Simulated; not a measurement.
# How the geometry moves the gap of InSe (R3m)

How far does the choice of cell move the gap? The case is InSe (R3m).

Calculated with an electronic-structure code; r2SCAN, HSE06 and G0W0, plane waves, PAW.

This is a report of a sequence of runs, with most program output left out.

The database entry behind the starting cell differs from later determinations by our own check (c about 1.5 % long), so it need not match the best structure at ambient conditions.

## 1. The starting structure

Symmetry: R3m, No. 160, trigonal system. The conventional cell has a = 4.000 Å, b = 4.000 Å, c = 25.320 Å, α = 90.00°, β = 90.00°, γ = 120.00°. Nearest to In lie 3 Se at 2.64 Å and 1 In at 2.82 Å. Nearest to In lie 3 Se at 2.63 Å and 1 In at 2.82 Å. Nearest to Se lie 3 In at 2.64 Å. Nearest to Se lie 3 In at 2.63 Å. Farther neighbours and most contacts between anions are not listed.

The cell and positions come from the Crystallography Open Database and are kept as given unless a step says otherwise. The default PAW set here is soft_2. Its files were made with PBE.

## 2. r2SCAN bands at the given cell

Levels along a band path, at the cheap level, show where the edges lie and whether the meshes to come will hold them.

This step: DFT, r2SCAN, plane waves, PAW.

File input.yaml:

```yaml
crystal:
  lattice:
    - [2.0, 1.1547005384, 8.44]
    - [-2.0, 1.1547005384, 8.44]
    - [0.0, -2.3094010768, 8.44]
  atoms:
    - { symbol: In, position: [0.0, 0.0, 0.0] }
    - { symbol: In, position: [0.1114, 0.1114, 0.1114] }
    - { symbol: Se, position: [0.6165, 0.6165, 0.6165] }
    - { symbol: Se, position: [0.8281, 0.8281, 0.8281] }
kpoints:
  mp_grid: { grid: [6, 6, 6] }
  band_path:
    path:
      - [[0.0, 0.0, 0.0], [-0.5, -0.5, -0.5], [-0.5, -0.17914517, -0.82085483]]
      - [[-0.17914517, 0.17914517, -0.5], [0.0, 0.0, -0.5], [0.0, 0.0, 0.0], [0.0, 0.33957259, -0.33957259]]
      - [[-0.33957259, 0.0, -0.66042741], [-0.5, 0.0, -0.5], [0.0, 0.0, 0.0]]
    npoints: 10
hamiltonian:
  xc: r2scan
scf:
  occupations: { method: fermi_dirac, width: 0.02 }
  n_extra_bands: 5
output:
  eigenvalues: true
  write_density: true
  write_potential: true
  elf: true
  volumetric_format: npy
```

Started as:

```console
$ dft run input.yaml --threads 3 --pin off --max-ram 92160MiB --backend cuda --events-out ev --progress --plain --runs-dir out --devices 1 --max-vram 13GiB
```

Wall time 7.2 s (1 × NVIDIA H100 80GB HBM3 (shared by 6 runs) with 3 threads of AMD EPYC 7R13 (Zen 3), shared host); peak memory 1.1 GiB.

Numbers from this step:

- filled bands: 29
- gap: 0.8669 eV
- valence top at: T
- conduction bottom at: T
- least direct gap: 0.8669 eV

The gap is direct, at (-0.500, -0.500, -0.500).

## 3. The relaxed cell

Cell and ions were relaxed with r2SCAN; that run is not shown. It left this cell:

Symmetry: R3m, No. 160, trigonal system. The conventional cell has a = 4.045 Å, b = 4.045 Å, c = 26.026 Å, α = 90.00°, β = 90.00°, γ = 120.00°. In has 3 Se at 2.65 Å and 1 In at 2.80 Å nearest. Nearest to Se lie 3 In at 2.65 Å. Nearest to Se lie 3 In at 2.65 Å. Farther neighbours and most contacts between anions are not listed.

## 4. r2SCAN at the relaxed cell

The cell differs from the one that the last finished run ended in (a 8.750 → 8.984 Å, b 8.750 → 8.984 Å, c 8.750 → 8.984 Å, α 26.4 → 26.0°, β 26.4 → 26.0°, γ 26.4 → 26.0°).

input.yaml, the sections that differ from step 2:

```yaml
crystal:
  lattice:
    - [2.0226939489, 1.1678028959, 8.6753663228]
    - [-2.0226939489, 1.1678028959, 8.6753663228]
    - [0.0, -2.3356057918, 8.6753663228]
  atoms:
    - { symbol: In, position: [0.0019069871, 0.0019069871, 0.0019069871] }
    - { symbol: In, position: [0.1094202754, 0.1094202754, 0.1094202754] }
    - { symbol: Se, position: [0.6202888209, 0.6202888209, 0.6202888209] }
    - { symbol: Se, position: [0.8243839166, 0.8243839166, 0.8243839166] }
# kpoints, hamiltonian, scf, output: as in step 2
```

It took 8.7 s on 1 × NVIDIA H100 80GB HBM3 (shared by 6 runs) with 3 threads; peak memory 1.1 GiB; 7.2 s of CPU time.

Numbers from this step:

```yaml
gap: 0.9079 eV
valence_top_at: T
conduction_bottom_at: T
least_direct_gap: 0.9079 eV
```

The gap is direct, at (-0.500, -0.500, -0.500).

## 5. HSE06 at the relaxed cell

The screened hybrid is the usual rung above semilocal functionals: a quarter of exact exchange, cut off beyond a few ångström.

This step: DFT, HSE06, plane waves, PAW.

input.yaml, the sections that differ from step 4:

```yaml
kpoints:
  mp_grid: { grid: [4, 4, 4] }
  band_path:
    path:
      - [0.0, 0.0, 0.0]
      - [-0.5, -0.5, -0.5]
      - [-0.5, -0.17914517, -0.82085483]
      - [-0.17914517, 0.17914517, -0.5]
      - [0.0, 0.0, -0.5]
      - [0.0, 0.33957259, -0.33957259]
      - [-0.33957259, 0.0, -0.66042741]
      - [-0.5, 0.0, -0.5]
    npoints: 1
hamiltonian:
  xc: hse06
scf:
  occupations: { method: fixed }
  n_extra_bands: 5
# crystal, output: as in step 4
```

The job ended after 30 s (1 × NVIDIA H100 80GB HBM3 (shared by 6 runs) with 3 threads; peak memory 1.7 GiB).

This step gave:

```yaml
gap: 1.230 eV
valence_top_at: T
conduction_bottom_at: T
least_direct_gap: 1.230 eV
```

The gap stands +0.32 eV against r2SCAN.

## 6. G0W0 at the relaxed cell

G0W0 replaces the xc potential by the self-energy, built once from these orbitals. Only a window of levels is corrected, while the sums run over the empty bands that the input names.

This step: G0W0 on r2SCAN, plane waves, PAW.

File input.yaml:

```yaml
crystal:
  lattice:
    - [2.0226939489, 1.1678028959, 8.6753663228]
    - [-2.0226939489, 1.1678028959, 8.6753663228]
    - [0.0, -2.3356057918, 8.6753663228]
  atoms:
    - { symbol: In, position: [0.0019069871, 0.0019069871, 0.0019069871] }
    - { symbol: In, position: [0.1094202754, 0.1094202754, 0.1094202754] }
    - { symbol: Se, position: [0.6202888209, 0.6202888209, 0.6202888209] }
    - { symbol: Se, position: [0.8243839166, 0.8243839166, 0.8243839166] }
kpoints:
  mp_grid: { grid: [4, 4, 4] }
hamiltonian:
  xc: r2scan
scf:
  occupations: { method: fixed }
gw:
  n_empty_bands: 367
  ecut_chi: 120
  qp_bands: [v2, c2]
  qp_kpoints: band_edges
  screening: { model: contour_deformation }
```

Elapsed: 47 s, on 1 × NVIDIA H100 80GB HBM3 (shared by 6 runs) with 3 threads; peak memory 2.7 GiB; 83 s of CPU time.

Numbers from this step:

```
bands summed                                 : 396
RPA ε∞ on this mesh (eigenvalues)            : 7.696, 7.696, 7.980
plane waves in the screening matrix          : 381
G0W0 gap on the mesh                         : 1.454 eV
k of the valence top                         : -0.5, -0.5, -0.5
k of the conduction bottom                   : -0.5, -0.5, -0.5
starting gap on the mesh                     : 0.9050 eV
least direct G0W0 gap on the computed points : 1.454 eV
```

The gap on the mesh goes from 0.90 eV to 1.45 eV, a correction of +0.55 eV. Between the two edge states, bare exchange in place of the xc potential would open the gap by 4.68 eV, and correlation takes back 4.13 eV.

## 7. G0W0 at the given cell

File input.yaml:

```yaml
crystal:
  lattice:
    - [2.0, 1.1547005384, 8.44]
    - [-2.0, 1.1547005384, 8.44]
    - [0.0, -2.3094010768, 8.44]
  atoms:
    - { symbol: In, position: [0.0, 0.0, 0.0] }
    - { symbol: In, position: [0.1114, 0.1114, 0.1114] }
    - { symbol: Se, position: [0.6165, 0.6165, 0.6165] }
    - { symbol: Se, position: [0.8281, 0.8281, 0.8281] }
kpoints:
  mp_grid: { grid: [4, 4, 4] }
hamiltonian:
  xc: r2scan
scf:
  occupations: { method: fixed }
gw:
  n_empty_bands: 349
  ecut_chi: 120
  qp_bands: [v2, c2]
  qp_kpoints: band_edges
  screening: { model: contour_deformation }
```

Run time: 59 s. Hardware: 1 × NVIDIA H100 80GB HBM3 (shared by 6 runs) with 3 threads; peak memory 2.3 GiB; 92 s of CPU time.

Numbers from this step:

```yaml
bands_summed: 378
rpa_eps_infinity_on_this_mesh_eigenvalues: 7.956, 7.956, 10.49
plane_waves_in_the_screening_matrix: 363
g0w0_gap_on_the_mesh: 1.379 eV
k_of_the_valence_top: -0.5, -0.5, -0.5
k_of_the_conduction_bottom: -0.5, -0.5, -0.5
starting_gap_on_the_mesh: 0.8639 eV
least_direct_g0w0_gap_on_the_computed_points: 1.379 eV
```

The gap on the mesh goes from 0.86 eV to 1.38 eV, a correction of +0.52 eV. Between the two edge states, bare exchange in place of the xc potential would open the gap by 4.67 eV, and correlation takes back 4.16 eV.

## 8. Together

G0W0 rows are gaps on the mesh, lowered by the amount that the mesh misses the start's edges, a rough step that assumes the same correction there.

| level | given cell (eV) | relaxed cell (eV) | change (eV) |
| --- | --- | --- | --- |
| r2SCAN | 0.87 | 0.91 | +0.04 |
| HSE06 | - | 1.23 | - |
| G0W0@r2SCAN | 1.38 | 1.45 | +0.08 |

## 9. Summary of results

| Item | Value |
| --- | --- |
| volume change | +5.1 % |
| r2SCAN, given cell | 0.87 eV |
| r2SCAN, relaxed cell | 0.91 eV |
| HSE06, relaxed cell | 1.23 eV |
| G0W0@r2SCAN, relaxed cell | 1.45 eV |
| G0W0@r2SCAN, given cell | 1.38 eV |
| known limits | not at the basis limit; no spin-orbit coupling |

**Reading.** Relaxation changes the volume by +5.1 % and the gap by +0.04 eV (r2SCAN) and +0.08 eV (G0W0@r2SCAN). Bands and cutoff are finite, so the gap is not at the basis limit. The miss can reach some tenths of an eV and take either sign; the mesh is an error of its own. The many-body steps are scalar-relativistic: spin-orbit coupling is not in them.

[Paths, hosts, dates, memory and timing lines, banners, echoed tables and standing remarks are left out of the program output.]

[Logs are printed without paths, hosts, clocks, repeated set-up lines and the standing remarks that a program may print on its own settings, such as how far it seeks lower states.]

[Runs of the session that timed out or met a known fault of the program may be left out.]

[Cells called generated may have been cut or substituted from an entry of the Crystallography Open Database or the Materials Project.]

[Hosts, paths, dates, database ids (printed as entryN), source tags and the programs' standing remarks are cut or masked in the printed files.]
